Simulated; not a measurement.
# Osmium along the c axis: resistivity times mean free path from the ballistic conductance

A designer of narrow metal lines needs two properties of the metal: the product of resistivity and mean free path, $\rho\lambda$, which sets how strongly wall scattering raises the resistance, and the length below which the contacts matter more than the scattering inside. We derive both from the ballistic conductance per area and work them out for hexagonal close-packed osmium, with the current normal to (001).

## Counting channels

Consider one band, one spin and one transverse wavevector. States moving to the right are filled from the left reservoir, those moving to the left from the right one. With $v_z=\hbar^{-1}\,dE/dk_z$, the net current is

$$I=e\int\frac{dk_z}{2\pi}\,v_z\,(f_L-f_R)=\frac{e}{h}\int dE\,(f_L-f_R)=\frac{e^2}{h}V .$$

The velocity has cancelled against the one-dimensional density of states, so every open channel conducts $e^2/h$ per spin.

A cross-section $A$ holds one transverse wavevector per $(2\pi)^2/A$. The number of channels per spin is therefore $AS_\perp/(2\pi)^2$, where $S_\perp$ is the projected area of the right-moving part of the Fermi surface, all sheets counted:

$$S_\perp=\frac12\int dS\,\frac{|v_z|}{|v|},\qquad \frac GA=\frac{2e^2}{h}\,\frac{S_\perp}{(2\pi)^2}.$$

The density of states per volume, both spins included, and the Fermi-surface average are

$$g=\frac{2}{(2\pi)^3}\int\frac{dS}{\hbar|v|},\qquad \langle X\rangle=\frac1g\,\frac{2}{(2\pi)^3}\int\frac{dS}{\hbar|v|}\,X .$$

Hence $g\langle|v_z|\rangle=4S_\perp/[(2\pi)^3\hbar]$, and

$$\frac GA=\frac{e^2g\langle|v_z|\rangle}{2}.$$

## The diffusive metal

In a field $\mathcal E$, an electron gains the energy $e\mathcal E v_z\tau$ between collisions. The excess occupation, multiplied by the current $ev_z$ of each state, gives $j=e^2g\langle v_z^2\tau\rangle\mathcal E$. This is the relaxation-time approximation. We now assume that the mean free path is the same for all states, $\tau=\lambda/|v|$:

$$\frac1{\rho\lambda}=e^2g\left\langle\frac{v_z^2}{|v|}\right\rangle .$$

Dividing the two results gives

$$\rho\lambda=\frac{1}{2\bar c\,G/A},\qquad \bar c=\frac{\langle v_z^2/|v|\rangle}{\langle|v_z|\rangle},$$

where $\bar c$ is the mean of $|\cos\theta|$ over the open channels, $\theta$ being the angle between velocity and current. On a sphere,

$$\langle|v_z|\rangle=v\int_0^1c\,dc=\frac v2,\qquad \left\langle\frac{v_z^2}{|v|}\right\rangle=v\int_0^1c^2\,dc=\frac v3,$$

so $\bar c=2/3$ and

$$\rho\lambda=\frac{3}{4\,G/A}.$$

## A line of finite length

Let $F_+$ and $F_-$ be the fluxes to the right and to the left, exchanged by backscattering at the rate $1/\lambda_b$ per length:

$$\frac{dF_+}{dx}=\frac{dF_-}{dx}=-\frac{F_+-F_-}{\lambda_b}.$$

The net flux $J=F_+-F_-$ is constant. If nothing enters from the right, $F_+(L)=J$, so $J=F_+(0)-JL/\lambda_b$ and

$$T=\frac{J}{F_+(0)}=\frac{\lambda_b}{\lambda_b+L}.$$

The resistance $R=1/(GT)$ then obeys

$$RA=\frac AG+\frac AG\frac L{\lambda_b}=\frac AG+\rho L,\qquad \lambda_b=\frac{A/G}{\rho}=2\bar c\,\lambda .$$

On a sphere $\lambda_b=4\lambda/3$. Replacing all angles by two fluxes costs a few per cent at intermediate lengths on a sphere with isotropic scattering.

## Osmium in numbers

The data come from two density-functional calculations; a starting structure was taken from the Crystallography Open Database.

| quantity | symbol | value | unit | origin |
| --- | --- | --- | --- | --- |
| open channels per spin in the cell's cross-section, zone and thermal mean at 300 K | $M$ | 1.188 | – | computed [1] |
| cross-section of the cell | $A$ | 6.474 | Å² | computed [1] |
| largest error estimate of the full conductance (mostly its k mesh) | $\delta_G$ | 3.1 | % | computed [1] |
| volume per atom in the ballistic calculation | $V_1$ | 13.98 | Å³ | from the cell |
| volume per atom in the calculation of the Fermi-surface integral | $V_2$ | 14.27 | Å³ | computed [2] |
| phonon-limited resistivity at 300 K along the c axis | $\rho$ | 6.049 | µΩ cm | computed [2] |
| length of the line | $L$ | 20 | nm | chosen condition |
| side of its square section | $w$ | 15 | nm | chosen condition |

[1] Computed: unnamed code, plane-wave DFT, PBE, PAW files; ballistic transport by layer matching (Landauer), zero bias.

[2] Computed: unnamed code, DFT PBE, scalar-relativistic, plane waves, PAW.

Constants: $G_0$ = 7.7481×10⁻⁵ S.

The conductance per area, with $1\ \text{Å}^2=10^{-20}\ \mathrm{m^2}$, is

$$\frac GA=\frac{G_0M}{A}=\frac{7.7481\times10^{-5}\ \mathrm S\times1.188}{6.474\times10^{-20}\ \mathrm{m^2}}=1.422\times10^{15}\ \mathrm{S/m^2}.$$

The spherical relation gives

$$\rho\lambda=\frac{0.75}{1.422\times10^{15}\ \mathrm{S/m^2}}=5.274\times10^{-16}\ \mathrm{\Omega\,m^2}.$$

With $1\ \mathrm{\mu\Omega\,cm}=10^{-8}\ \mathrm{\Omega\,m}$, the mean free path at 300 K is

$$\lambda=\frac{5.274\times10^{-16}\ \mathrm{\Omega\,m^2}}{6.049\times10^{-8}\ \mathrm{\Omega\,m}}=8.72\ \mathrm{nm}.$$

The backscattering length follows without the sphere:

$$\lambda_b=\frac{1}{1.422\times10^{15}\ \mathrm{S/m^2}\times6.049\times10^{-8}\ \mathrm{\Omega\,m}}=11.6\ \mathrm{nm}.$$

For the chosen line, $w^2=(15\times10^{-9}\ \mathrm m)^2=2.250\times10^{-16}\ \mathrm{m^2}$. Its ballistic part and, with specular walls, its diffusive part are

$$R_b=\frac{1}{1.422\times10^{15}\times2.250\times10^{-16}}\ \Omega=3.13\ \Omega,$$

$$R_d=\frac{\rho L}{w^2}=\frac{6.049\times10^{-8}\times20\times10^{-9}}{2.250\times10^{-16}}\ \Omega=5.38\ \Omega .$$

Together they make about 8.5 Ω. The transmitted share is

$$T=\frac{11.6}{11.6+20}=0.367 .$$

| quantity | model | reference value | unit | model less reference |
| --- | --- | --- | --- | --- |
| product of resistivity and mean free path along the c axis | 5.274 | 4.45 (a) | 10⁻¹⁶ Ω m² | +0.824 (+18.5 %) |

(a) Full calculation, as in [2].

## What the difference means

The reference is itself computed: it evaluates $\langle v_z^2/|v|\rangle$ over the Fermi surface instead of assuming a sphere. The spherical estimate lies 18.5 % above it.

The error estimate of the conductance, 3.1 %, is too small to explain this. The different volumes do not help either. If the crystal is scaled with $M$ unchanged, $\rho\lambda\propto A/M\propto V^{2/3}$; bringing the estimate to the larger volume of the reference would raise it by a little over 1 % and widen the gap.

The full calculation shows that the Fermi surface is not a sphere: $\rho\lambda$ across the c axis is about 1.5 times as large as along it, whereas a sphere would give the same value in both directions. The velocities thus lean towards c, as the sign of the difference requires. If this shape accounts for the whole difference, $\bar c$ is near 0.8 instead of 2/3: osmium has fewer channels along the c axis than a sphere of the same $\rho\lambda$, but their velocities lie closer to the axis. Part of the difference may also come from the finite k mesh and the smearing of the reference, which could plausibly shift a Fermi-surface integral of a d metal by several per cent either way.

Both calculations omit spin–orbit coupling, so it does not explain the difference between them. It is strong in osmium, however, and splits bands that otherwise touch on the hexagonal zone face. How far this would move $\rho\lambda$ is left open here.

With the reference product, the mean free path $\lambda=(\rho\lambda)/\rho$ becomes about 7.4 nm. The backscattering length stays at 11.6 nm, since it needs only $G/A$ and $\rho$.

## Use in a design or an experiment

For osmium along c, the contact term exceeds the diffusive term below about 12 nm. The change is gradual, and a line is nearly ballistic only when it is much shorter than that. This length varies as $1/\rho$, and the phonon-limited resistivity rests on a coarse 3×3×2 q mesh; an error of 10 to 20 % in it would be unsurprising and would pass directly into $\lambda_b$. That is good enough to choose line lengths for an experiment, but not to extract a contact resistance to a few per cent.

A measurement between wide osmium reservoirs would also include their spreading resistance, about $\rho/4a$ on each side for a contact of radius $a$. Here that is roughly 2 Ω per side, comparable with $R_b$. Diffuse walls and grain boundaries raise the diffusive part further and shorten the ballistic range.

The product $\rho\lambda$ serves to compare metals for narrow lines. If walls add a scattering rate per length of order $1/w$ to $1/\lambda$, they add a resistivity of order $\rho\lambda/w$, so an error in the product enters the wall term in full. The spherical estimate can sort out metals that differ by a factor of two; for differences of 20 % or less, the Fermi-surface integral is needed.

Wall times in the study that this comes from, which may hold more runs than are used here (PBE, Os, 2 atoms, cutoff 420 eV), on shared hosts:

| run | k-mesh | q-mesh | dense mesh | hardware | runs | wall time |
| --- | --- | --- | --- | --- | --- | --- |
| cell relaxation | 9×9×6 | – | – | 4 threads of Arm Neoverse V2 | 1 | 2.1 s |
| cell relaxation | 12×12×8 | – | – | 4 threads of Arm Neoverse V2 | 2 | 2.4 to 2.6 s each |
| DFPT phonons and electron-phonon coupling | 12×12×6 | 3×3×2 | 18×18×12 | 4 threads of Arm Neoverse V2 | 1 | 4.2 min |
| SCF and transmission | 17×17×9 | – | – | 4 threads of Arm Neoverse V1 | 1 | 18 s |
